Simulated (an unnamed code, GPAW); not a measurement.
**Polarisability and absorbance of two-dimensional InGaSe2 (model structure)**

A sheet has no bulk dielectric constant, so the results for InGaSe2 (model structure) are given per area. The structure is a model built here, which may or may not match a known phase. The cell is first relaxed with the unnamed code.

Main program and level: GPAW 26.7.0; DFT, revPBE, plane-wave PAW (GPAW data sets), scalar-relativistic, RPA, optical limit.

Report form: the programs' logs are mostly left out.

## 1. Set-up

The cell holds 4 atoms: 1 In, 2 Se and 1 Ga. Its edges and angles: a = 3.915 Å, b = 3.915 Å, c = 33.643 Å, α = 90.0°, β = 90.0°, γ = 60.0°. The Ga of the upper face replaced by In in a single layer of GaSe. Vacuum lies along c. The height across the vacuum is the one that the program set for its solve, not the one typed.

## 2. Relaxation

The structure was built or cut out here, so it is relaxed before any spectrum is computed.

This step: DFT, revPBE, plane-wave PAW, default files, scalar-relativistic, relaxation (unnamed code).

input.yaml

```yaml
crystal:
  lattice:
    - [3.9145426182, 0.0, 0.0]
    - [1.9572713091, 3.3900933516, 0.0]
    - [0.0, 0.0, 20.74487116]
  atoms:
    - { symbol: In, position: [0.0, 0.0, 0.56086534] }
    - { symbol: Se, position: [0.6666666667, 0.6666666667, 0.61861566] }
    - { symbol: Se, position: [0.6666666667, 0.6666666667, 0.38138434] }
    - { symbol: Ga, position: [0.0, 0.0, 0.43908341] }
  periodic: [true, true, false]
kpoints:
  mp_grid: { grid: [7, 7, 1] }
scf:
  occupations: { method: fermi_dirac, width: 0.05 }
hamiltonian:
  xc: revpbe
output:
  forces: true
  stress: true
relax:
  f_tol: 0.02
  max_steps: 50
  cell: {}
```

Started as:

```sh
$ dft run input.yaml --threads 1 --pin off --max-ram 4096MiB --backend cpu --events-out ev --progress --plain --runs-dir out
```

Run time: 69 s. Hardware: 1 thread of Arm Neoverse V1, shared host; peak memory 0.58 GiB.

With the open boundary the program solves in a cell lengthened to 33.6 Å along the normal; volumes below are of that cell.

The steps of the relaxation:

```csv
step,energy less that of the first step (eV),largest force component (eV/Å),volume (Å³)
1,0.0000,1.4030,446.46
2,-0.1863,0.5718,453.92
3,-0.2135,0.0749,458.30
4,-0.2152,0.0214,461.34
5,-0.2154,0.0072,463.20
6*,-0.2162,0.0071,463.20
```

Relaxation steps marked * repeat the geometry before them on a plane-wave basis chosen anew for their cell, so energy and pressure can jump there.

The run keeps the 6 symmetry operations that it works with, so distortions that break them were not tested.

```csv
cell as run,before,after,change
a (Å),3.915,3.987,+1.9 %
b (Å),3.915,3.987,+1.9 %
```

The atoms that moved most (Å, along periodic axes as changes of fractional coordinates times the final cell, across vacuum about the mean position):

```csv
atom,dx,dy,dz,length
Se2,0.000,0.000,0.161,0.161
Ga4,0.000,0.000,-0.128,0.128
Se3,0.000,0.000,-0.053,0.053
In1,0.000,0.000,0.020,0.020
```

Final coordinates:

```
In Se Ga
1.0
     3.98726    0.00000    0.00000
     1.99363    3.45307    0.00000
     0.00000    0.00000   33.64267
In Se Ga
1 2 1
Direct
  0.00000 0.00000 0.34643
  0.66667 0.66667 0.38625
  0.66667 0.66667 0.23359
  0.00000 0.00000 0.26694
```

The relaxation ends with a largest force component of 0.0071 eV/Å.

## 3. Ground state

The self-consistent density comes first; it also tells whether there is a gap, which decides the occupations and the need for a Drude term.

This step: DFT, revPBE, plane-wave PAW (GPAW data sets), scalar-relativistic, ground state (GPAW 26.7.0).

The cell differs from the one that the last finished run ended in (c 33.643 → 20.745 Å).

gs.py

```python
from ase import Atoms
from ase.dft.bandgap import bandgap
from gpaw import GPAW, PW, FermiDirac

atoms = Atoms(['In', 'Se', 'Se', 'Ga'],
              cell=[[3.987257418903, -0.000000000029, 0.000000000000],
                    [1.993628709476, 3.453066216183, 0.000000000000],
                    [0.000000000000, 0.000000000000, 20.744871160000]],
              scaled_positions=[[0.000000000000, 0.000000000000, 0.559211514800],
                                [0.666666666667, 0.666666666667, 0.623790443300],
                                [0.666666666667, 0.666666666667, 0.376209556700],
                                [0.000000000000, 0.000000000000, 0.430298862300]],
              pbc=[True, True, False])
atoms.calc = GPAW(mode=PW(500), xc='revPBE', kpts={'size': (7, 7, 1), 'gamma': True},
                  occupations=FermiDirac(0.05), maxiter=150, txt='gs.txt')
print('energy (eV)', atoms.get_potential_energy())
print('Fermi level (eV)', atoms.calc.get_fermi_level())
print('valence electrons', atoms.calc.get_number_of_electrons())
print('gap (eV)', bandgap(atoms.calc, output=None)[0])
print('direct gap (eV)', bandgap(atoms.calc, direct=True, output=None)[0])
atoms.calc.write('gs.gpw')
```

Started as:

```sh
$ OMP_NUM_THREADS=1 python gs.py
```

Numbers from this step:

```
energy                 : -13.79 eV
Fermi energy           : -1.387 eV
gap on the k-mesh      : 1.294 eV
direct gap on the mesh : 1.378 eV
electrons              : 28
```

There is a gap, 1.29 eV on this mesh (points off the mesh can give less), so no carriers' term is needed.

## 4. Bands for the response

The response needs many more empty bands than the density does.

This step: DFT, revPBE, plane-wave PAW (GPAW data sets), scalar-relativistic, bands at fixed density (GPAW 26.7.0).

nscf.py

```python
from ase.dft.bandgap import bandgap
from gpaw import GPAW, FermiDirac

calc = GPAW('gs.gpw').fixed_density(kpts={'size': (18, 18, 1), 'gamma': True}, nbands=67, convergence={'bands': 61},
                                    occupations=FermiDirac(0.001), txt='nscf.txt')
print('gap (eV)', bandgap(calc, output=None)[0])
print('direct gap (eV)', bandgap(calc, direct=True, output=None)[0])
print('top band over the Fermi level (eV)', min(calc.get_eigenvalues(kpt=k)[60] for k in range(len(calc.get_ibz_k_points()))) - calc.get_fermi_level())
calc.write('full.gpw', mode='all')
```

Started as:

```sh
$ OMP_NUM_THREADS=1 python nscf.py
```

Read-outs, printed or worked out from the files:

```
gap on the k-mesh : 1.292 eV
```

## 5. Dielectric function, RPA

Local fields let the induced charge screen the field inside the cell, which as a rule lowers ε, most along directions where the density is uneven.

This step: DFT, revPBE, plane-wave PAW (GPAW data sets), scalar-relativistic, RPA, optical limit (GPAW 26.7.0).

df.py

```python
from gpaw.response.df import DielectricFunction

df = DielectricFunction('full.gpw', frequencies={'type': 'nonlinear', 'domega0': 0.03, 'omega2': 8},
                        ecut=80,
                        eta=0.05,
                        nbands=61,
                        truncation='2D',
                        txt='df.txt')
for direction in ['x', 'z']:
    df.get_polarizability(xc='RPA', direction=direction, filename=f'df_{direction}.csv')
```

Started as:

```sh
$ OMP_NUM_THREADS=1 python df.py
```

This step gave:

- static polarisability along x: 4.081 Å

Some rows of df_x.csv (energy; Re and Im without local fields; Re and Im with them):

```text
0.000000, 4.907692, -0.000000, 4.080986, -0.000000
0.460735, 4.976418, 0.015299, 4.136103, 0.012280
0.943989, 5.222228, 0.037656, 4.334146, 0.030482
1.451455, 5.874113, 0.132870, 4.874017, 0.115292
1.984998, 6.509546, 0.678703, 5.311593, 0.593225
2.546682, 6.859205, 1.895301, 5.423567, 1.521927
3.138794, 9.468733, 2.984734, 7.106972, 2.109702
3.763875, 13.382539, 12.049273, 10.416687, 6.893061
4.424758, -0.962035, 6.356678, -0.331925, 6.247655
5.124608, -0.891773, 5.954519, -0.668081, 4.683723
5.866977, -0.111017, 5.311197, 0.426722, 4.180616
6.655862, -2.702456, 4.838420, -1.412073, 4.119167
7.495775, -2.821376, 2.101866, -2.387375, 2.352640
8.391833, -2.078975, 1.209734, -2.027376, 1.331904
9.349861, -1.641158, 1.075429, -1.476419, 1.136354
10.376517, -1.556604, 0.840889, -1.223664, 0.870960
11.479449, -1.288145, 0.510145, -1.166614, 0.667269
12.667487, -0.992905, 0.363574, -0.908415, 0.414738
13.950874, -0.714680, 0.339955, -0.637320, 0.271320
15.341572, -0.672138, 0.256237, -0.474757, 0.323952
16.853625, -0.597534, 0.239471, -0.439179, 0.279610
```

The absorbance of the free sheet, E ∥ x has structure finer than the step of the table below, so its rows give means over 0.5 eV, whole bins alone (the curve runs from 0 to 17.6 eV). Peaks (eV: height): 4.16: 26.2, 4.61: 19.0, 6.23: 17.3.

Sum at mesh points, not converged in k; values under the direct gap are tails of Lorentzian lines. Table of absorbance of the free sheet, E ∥ x by photon energy; means over each step:

```csv
photon energy (eV),"absorbance of the free sheet, E ∥ x (%)"
0.5,0.00477
1.0,0.0231
1.5,0.223
2.0,0.984
2.5,2.60
3.0,4.04
3.5,8.66
4.0,21.3
4.5,16.8
5.0,13.0
5.5,12.0
6.0,14.5
6.5,14.3
7.0,13.0
7.5,10.2
8.0,8.64
8.5,6.51
9.0,7.02
9.5,6.62
10.0,6.14
10.5,5.47
11.0,4.94
11.5,4.79
12.0,3.79
12.5,3.26
13.0,2.56
13.5,2.77
14.0,2.40
14.5,2.60
15.0,2.66
15.5,3.01
16.0,3.01
16.5,2.97
17.0,2.70
```

The Im polarisability per area has structure finer than the step of the table below, so its rows give means over 0.5 eV, whole bins alone (the curve runs from 0 to 17.6 eV). Peaks (eV: height): E ∥ x 4.11: 13.9, 4.61: 8.09, 6.23: 5.33; E ∥ z 9.35: 0.375, 13.86: 1.32, 15.54: 1.15.

Sum at mesh points, not converged in k; values under the direct gap are tails of Lorentzian lines. Im polarisability per area against photon energy; means over each step:

```csv
photon energy (eV),E ∥ x (Å),E ∥ z (Å)
0.5,0.0137,3.2e-4
1.0,0.0350,9.6e-4
1.5,0.221,0.00919
2.0,0.770,0.0159
2.5,1.67,0.0216
3.0,2.21,0.0254
3.5,4.30,0.0296
4.0,11.0,0.0340
4.5,7.12,0.0830
5.0,4.72,0.0677
5.5,3.93,0.0823
6.0,4.48,0.127
6.5,4.09,0.0915
7.0,3.42,0.0792
7.5,2.41,0.0992
8.0,1.87,0.169
8.5,1.30,0.213
9.0,1.32,0.258
9.5,1.18,0.325
10.0,1.03,0.263
10.5,0.868,0.261
11.0,0.745,0.483
11.5,0.691,0.526
12.0,0.517,0.643
12.5,0.425,0.732
13.0,0.318,0.960
13.5,0.332,1.18
14.0,0.276,1.22
14.5,0.289,1.12
15.0,0.286,0.951
15.5,0.315,0.969
16.0,0.305,0.750
16.5,0.292,0.750
17.0,0.257,0.721
```

## 6. Results

```json
{
 "static polarisability along x": "4.08 Å"
}
```

In words: At this level (revPBE, RPA) the InGaSe2 sheet has a static in-plane polarisability of 4.08 Å and absorbs 1.9 % of green light at normal incidence. On the mesh the gap is 1.29 eV and the least direct gap 1.38 eV, so on this mesh the band edges lie at different points. Excitons and phonon-assisted transitions are missing; revPBE gaps are as a rule too small, which pulls the onset down and the polarisability up. Spin-orbit coupling is left out although heavy atoms are present. The curves end at 18 eV, about where the summed bands run out. GPAW gives the polarisability directly, with the Coulomb interaction cut off across the sheet. The sum runs over mesh points 0.10 Å⁻¹ apart with no interpolation, so peaks are partly noise of the mesh and static values carry its error.

[Machine, clock and banner lines and Python warnings are left out of the logs.]

[Logs are printed without paths, hosts, clocks, repeated set-up lines and the standing remarks that a program may print on its own settings, such as how far it seeks lower states.]

[Hosts, paths, dates, database ids (printed as entryN), source tags and the programs' standing remarks are cut or masked in the printed files.]
